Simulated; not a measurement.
## LiMgVO4 (Cmcm):Li_Mg, thermodynamic levels from a 56-atom cell

Charge states of Li_Mg in LiMgVO4 (Cmcm), set against the band edges. Model: a cell of 56 host atoms with 1 Mg taken out and 1 Li put in.

Main program and level: unnamed code; place-levels on PBEsol runs: charge-transition levels and formation energies with image-charge correction and potential alignment at the atomic sites.

Report form: the programs' logs are mostly left out.

## 1. The structure

The cell holds 56 atoms: 9 Li, 7 Mg, 8 V and 32 O. Its edges and angles: a = 10.594 Å, b = 8.385 Å, c = 10.248 Å, α = 68.5°, β = 47.4°, γ = 64.1°. It derives from LiMgVO4 (space group Cmcm). Nearest the centre at fractional (0.250, 0.750, 0.750): Li14 at 0.00 Å, O26 at 2.08 Å, O42 at 2.08 Å, O34 at 2.12 Å, O52 at 2.12 Å, O48 at 2.12 Å, O30 at 2.12 Å, Mg9 at 3.11 Å.

The host's dielectric constants go in as inputs: (3.63, 3.69, 3.60) for the electrons alone, (12.15, 8.58, 7.38) with the ions, from a response run on this crystal (DFPT, PBEsol) at that run's own cell.

The cell's shortest repeat is 8.4 Å.

## 2. Charge states

A transition level is the Fermi level at which two charge states cost the same, so each charge needs its own total energy, at its own relaxed structure.

Random displacements of about 0.05 Å break the site symmetry at the start, so that the relaxation can reach a distorted minimum if there is one. Forces are taken at one point at (¼, ¼, ¼). The cell holds 1 electron more than the neutral one, with a uniform background that keeps it neutral on the whole.

The sampling was tested on the host first: at the k-points planned (1x1x1 shifted 0.25 0.25 0.25) its energy lies 0.001 eV an atom from the dense-mesh value, under the bound of 0.02 eV set for this test; that bounds the host's error, not the defect's.

One of the inputs; charge, spin and start change from state to state.

Input file qm1.relax/input.yaml:

```yaml
crystal:
  lattice:
    - [0.0, 8.5717248, 6.22503206]
    - [5.61714234, 0.0, 6.22503206]
    - [5.61714234, 8.5717248, 0.0]
  atoms:
    - { symbol: Li, position: [0.4561773, 0.2938227, 0.2061773] }
    - { symbol: Li, position: [0.4561773, 0.2938227, 0.7061773] }
    - { symbol: Li, position: [0.9561773, 0.7938227, 0.2061773] }
    - { symbol: Li, position: [0.9561773, 0.7938227, 0.7061773] }
[... 2 atom lines left out ...]
    - { symbol: Li, position: [0.5438227, 0.7061773, 0.2938227] }
    - { symbol: Li, position: [0.5438227, 0.7061773, 0.7938227] }
    - { symbol: Mg, position: [0.0, 0.5, 0.0] }
[... 2 atom lines left out ...]
    - { symbol: Mg, position: [0.5, 0.0, 0.5] }
[... 1 atom line left out ...]
    - { symbol: Li, position: [0.25, 0.75, 0.75] }
[... 2 atom lines left out ...]
    - { symbol: V, position: [0.30234376, 0.44765624, 0.05234376] }
    - { symbol: V, position: [0.30234376, 0.44765624, 0.55234376] }
    - { symbol: V, position: [0.80234376, 0.94765624, 0.05234376] }
[... 1 atom line left out ...]
    - { symbol: V, position: [0.19765624, 0.05234376, 0.44765624] }
    - { symbol: V, position: [0.19765624, 0.05234376, 0.94765624] }
    - { symbol: V, position: [0.69765624, 0.55234376, 0.44765624] }
[... 2 atom lines left out ...]
    - { symbol: O, position: [0.35567399, 0.61446977, 0.88553023] }
[... 3 atom lines left out ...]
    - { symbol: O, position: [0.25754378, 0.99245622, 0.76235582] }
[... 3 atom lines left out ...]
    - { symbol: O, position: [0.24245622, 0.50754378, 0.73764418] }
[... 7 atom lines left out ...]
    - { symbol: O, position: [0.14432601, 0.88553023, 0.61446977] }
[... 5 atom lines left out ...]
    - { symbol: O, position: [0.98764418, 0.76235582, 0.99245622] }
[... 3 atom lines left out ...]
    - { symbol: O, position: [0.51235582, 0.73764418, 0.50754378] }
[... 3 atom lines left out ...]
    - { symbol: O, position: [0.63553023, 0.89432601, 0.60567399] }
  host:
    repeats: [1, 1, 1]
    atoms:
      - { symbol: Li, position: [0.4561773, 0.2938227, 0.2061773] }
      - { symbol: Li, position: [0.4561773, 0.2938227, 0.7061773] }
      # ... 54 more atoms of the perfect host
total_charge: -1
basis:
  ecutwfc: 420
  xc_grid: 2
hamiltonian:
  xc: pbesol
kpoints:
  mp_grid: { grid: [1, 1, 1], shift: [0.25, 0.25, 0.25] }
scf:
  occupations: { method: fixed }
  max_iter: 80
output:
  forces: true
  charged_corrections:
    epsilon: [3.63, 3.69, 3.6]
    static_epsilon: [12.15, 8.58, 7.38]
    defect_position: [0.25, 0.75, 0.75]
relax:
  f_tol: 0.02
  max_steps: 80
  random_displacement: { amplitude: 0.05, seed: 6810 }
checkpoint:
  write: "../qm1.relax.run"
  compress: false
  write_wavefunctions: true
  write_every: 100000
```

Command:

```bash
> dft run input.yaml --threads 4 --pin off --max-ram 7536MiB --backend cpu --events-out ev --progress --plain --runs-dir out
```

The relaxed structure is kept and the sampling changed to a 2×2×2 shifted mesh.

The run of this state that the levels use, under PBEsol:

Input file qm1.point/input.yaml:

```yaml
crystal:
  checkpoint: "../qm1.relax.run"
  host: checkpoint
total_charge: -1
basis:
  ecutwfc: 420
  xc_grid: 2
hamiltonian:
  xc: pbesol
kpoints:
  mp_grid: { grid: [2, 2, 2], shift: [0.5, 0.5, 0.5] }
scf:
  occupations: { method: fermi_dirac, width: 0.01 }
  max_iter: 80
output:
  forces: true
  eigenvalues: true
  charged_corrections:
    epsilon: [3.63, 3.69, 3.6]
    static_epsilon: [12.15, 8.58, 7.38]
    defect_position: [0.25, 0.75, 0.75]
  eigenstates: { localisation: true }
  populations: true
  band_densities: [{ bands: [v1, v1] }, { bands: [c1, c1] }]
  write_density: true
  write_potential: true
  volumetric_format: npy
checkpoint:
  read: "../qm1.relax.run"
  write: "../qm1.point.run"
  compress: false
  write_wavefunctions: false
  write_every: 100000
```

Relaxations under PBEsol at one point at (¼, ¼, ¼); times on 4 threads of Arm Neoverse V1, shared host:

```tsv
charge	moment (μB)	occupations	outcome	steps	largest displacement against the far atoms (Å)	time
−1	0	fixed	converged	5	0.07	43 s
0	1	fixed	converged	7	0.08	2.2 min
```

Single points under PBEsol at a 2×2×2 shifted mesh; times on 4 threads of Arm Neoverse V1, shared host:

```tsv
charge	moment (μB)	occupations	outcome	time
−1	0	fermi-dirac	converged	47 s
0	1	fermi-dirac	converged	2.7 min
```

Distances (Å) from Li14 to the nearest atoms after relaxation with PBEsol:

```tsv
charge	moment (μB)	1.	2.	3.	4.	5.	6.
−1	0	O 2.11	O 2.11	O 2.19	O 2.19	O 2.20	O 2.20
0	1	O 2.11	O 2.11	O 2.20	O 2.20	O 2.20	O 2.20
```

## 3. Levels against the band edges, PBEsol

A charged cell interacts with its images and the background, and its potential has another zero than the host's. place-levels removes the first by a point-charge model, screened by the static dielectric constant since the ions have relaxed around the charge, and the second by comparing potentials at atoms far from the defect.

The host is a run of the defect-free crystal in the same cutoffs, grids and k-points, so that basis and sampling errors cancel in part in the differences. Its band edges come from a run of the primitive cell that searches the zone for them. The host is run in a cell of 28 atoms on a matching mesh. Chemical potentials are energies per atom of Mg (hcp) and Li (bcc), run with the same functional and cutoff.

Input file levels.point.yaml:

```yaml
host:
  run: host.point.run
  levels_from: { run: edges.point.run }
states: [qm1.point.run, q0_M1.point.run]
geometry_from:
  qm1.point.run: qm1.relax.run
  q0_M1.point.run: q0_M1.relax.run
  host.point.run: host.relax.run
chemical_potentials:
  Mg:
    energy: -1912.053531
    dataset: "<sha256 of the dataset>"
  Li:
    energy: -202.99658
    dataset: "<sha256 of the dataset>"
epsilon: [3.63, 3.69, 3.6]
static_epsilon: [12.15, 8.58, 7.38]
vertical:
  - { from: qm1.point.run, to: qm1.point_neutral.run }
```

Command:

```bash
> dft place-levels levels.point.yaml -- --threads 4 --pin off --max-ram 7536MiB
```

Run time: 0.23 s. Hardware: 4 threads of Arm Neoverse V1, shared host.

Under PBEsol the gap is 3.41 eV, (0/−1) 0.07 eV.

Levels between the charges placed, in eV above the valence top:

```tsv
	gap (eV)	(0/−1)
PBEsol	3.41	0.07
```

Corrections by state:

```tsv
charge	moment (μB)	image terms and alignment (eV)	band filling (eV)	ε used	over the lowest of its charge, as the program ranks them, band filling apart (eV)
0	1.0	0.000	-	-	0.000
−1	0.0	0.375	-	principal values (7.38, 8.58, 12.15)	0.000
```

The charged structures listed were also run neutral, and place-levels reads from each pair, by the potential or the spins, how wide the charge is by which they differ; that can be the carrier of either run.

```tsv
charge	rms radius (Å)	spread where it is widest against the cell (Å)	wide from (Å)	reading
−1	5.8	3.62	1.30	wide
```

The neutral runs of these pairs need not share the spin of the lowest neutral state, and very wide values only mean spread over the cell.

From the program's caveats on the states, each cut to its opening words:

- charge 0 (1 μB): its alignment with the host at atomic sites is doubtful: the mean over the far sites moves by +0.0545 eV from their farther parts to their nearer, more than [...]
- charge −1: it parts from the run at its places by a charge that spreads by about 3.6 Å along one vector (1.3 Å or more is wide), by its potential at epsilon [3.63, 3.69, [...]
- charge −1: its alignment with the host at atomic sites is doubtful: the mean over the far sites moves by +0.0788 eV from their farther parts to their nearer, more than [...]

Chemical potentials of the elements' reference phases, run alike. Formation energy by charge state (elemental references; gap 3.41 eV):

```tsv
charge	at valence top (eV)	at conduction bottom (eV)	correction included (eV)
0	3.92	3.92	0.00
−1	3.98	0.57	0.37
```

Fermi level (eV), lowest formation energy (eV) and a bar from the least value:
```
     0.00       3.92 ##############################
     0.31       3.67 ############################
     0.62       3.36 #########################
     0.93       3.05 ######################
     1.24       2.74 ###################
     1.55       2.43 #################
     1.86       2.12 ##############
     2.17       1.81 ###########
     2.48       1.50 ########
     2.79       1.19 ######
     3.10       0.88 ###
     3.41       0.57
```

## 4. The same at the relaxations' own k-points

The relaxations' own energies give the levels at their sampling, for comparison.

Input file levels.relax_mesh.yaml:

```yaml
host:
  run: host.relax.run
  levels_from: { run: edges.relax.run }
states: [qm1.relax.run, q0_M1.relax.run]
chemical_potentials:
  Mg:
    energy: -1912.053531
    dataset: "<sha256 of the dataset>"
  Li:
    energy: -202.99658
    dataset: "<sha256 of the dataset>"
```

Command:

```bash
> dft place-levels levels.relax_mesh.yaml -- --threads 4 --pin off --max-ram 7536MiB
```

The job ended after 0.11 s (4 threads).

Levels between neighbouring charges, in eV above the valence top:

```tsv
	gap (eV)	(0/−1)
one point at (¼, ¼, ¼)	3.41	0.15
a 2×2×2 shifted mesh	3.41	0.07
```

Going from one point at (¼, ¼, ¼) to a 2×2×2 shifted mesh moves the levels that carry no band-filling term by up to 0.08 eV and formation energies against the elements by up to 0.09 eV.

## 5. place-levels, r2SCAN

r2SCAN on the same structure is run to see how far the result rests on the functional, though not on the errors that semilocal functionals share; the sampling changes too, to one point at (¼, ¼, ¼), so differences hold both changes.

Input file qm1.r2scan/input.yaml:

```yaml
crystal:
  checkpoint: "../qm1.relax.run"
  host: checkpoint
total_charge: -1
basis:
  ecutwfc: 500
  xc_grid: 2
hamiltonian:
  xc: r2scan
kpoints:
  mp_grid: { grid: [1, 1, 1], shift: [0.25, 0.25, 0.25] }
scf:
  occupations: { method: fermi_dirac, width: 0.01 }
  max_iter: 80
output:
  forces: true
  eigenvalues: true
  charged_corrections:
    epsilon: [3.63, 3.69, 3.6]
    static_epsilon: [12.15, 8.58, 7.38]
    defect_position: [0.25, 0.75, 0.75]
checkpoint:
  write: "../qm1.r2scan.run"
  compress: false
  write_wavefunctions: false
  write_every: 100000
```

Wall time 23 s (4 threads); peak memory 1.6 GiB.

Input file levels.r2scan.yaml:

```yaml
host:
  run: host.r2scan.run
  levels_from: { run: edges.r2scan.run }
states: [qm1.r2scan.run, q0_M1.r2scan.run]
geometry_from:
  qm1.r2scan.run: qm1.relax.run
  q0_M1.r2scan.run: q0_M1.relax.run
  host.r2scan.run: host.relax.run
chemical_potentials:
  Mg:
    energy: -1926.408907
    dataset: "<sha256 of the dataset>"
  Li:
    energy: -205.1324
    dataset: "<sha256 of the dataset>"
```

Command:

```bash
> dft place-levels levels.r2scan.yaml -- --threads 4 --pin off --max-ram 7536MiB
```

The job ended after 0.2 s (4 threads).

Under r2SCAN the gap is 3.78 eV, (0/−1) 0.19 eV.

## 6. Cost and result

Levels between neighbouring charges, in eV above each run's own valence top:

```tsv
	gap (eV)	(0/−1)	CPU time a state at this stage (restarts are quicker than cold starts)
PBEsol, 2×2×2 shifted mesh	3.41	0.07	6.6 min
r2SCAN on PBEsol structures, (¼, ¼, ¼)	3.78	0.19	3.2 min
```

## 7. What came out

```
gap of the host                                                             : 3.41 eV (PBEsol)
level (0/minus 1)                                                           : 0.07 eV above the valence top
lowest of the charges placed, just above the valence top (0.02 eV)          : 0
lowest of the charges placed, just below the conduction bottom (0.02 eV)    : −1
lowest formation energy at mid-gap of the charges run, elemental references : 2.28 eV
```

What this shows: Of the charges placed (−1 and 0), the lowest changes at 0.07 eV (0/−1) above the valence top, in a gap of 3.41 eV. (0/−1) lies nearer to a band edge than the share of the finite-size correction in it (0.37 eV), and that correction holds for a localised charge alone. (0/−1) lies 0.07 eV from a band edge, less than the doubt on such levels. Charges above 0 and below −1 were not placed, so these runs say nothing of levels that involve them. States placed: 0 at 1 μB; −1 at 0 μB. Other spin states or structures, where not listed, weren't placed. Going from one point at (¼, ¼, ¼) to a 2×2×2 shifted mesh moves the levels that carry no band-filling term by up to 0.08 eV and formation energies against the elements by up to 0.09 eV. The program doubts the alignment of potentials for at least one state, a sign that the cell is small. Keep in mind: the images are only 8.4 Å apart; PBEsol makes the gap too small and tends to spread out bound carriers; where a gas molecule sets a chemical potential or the host's formation energy, its binding is uncorrected; force components of up to 0.10 eV/Å remain in a run at the final settings.

[Logs are printed without paths, hosts, clocks, repeated set-up lines and the standing remarks that a program may print on its own settings, such as how far it seeks lower states.]

[Hosts, paths, dates, database ids (printed as entryN), source tags and the programs' standing remarks are cut or masked in the printed files.]

[Where a table of states has a column of steps, it counts the stored structures, which are thinned; the runs took as many ionic steps or more.]

[A defect's name tells the site on which it was built; relaxed atoms can leave that site.]

[For some hosts the program warned that the k-mesh of the response run may be too coarse for force constants and the static dielectric constant; such warnings are not shown here.]
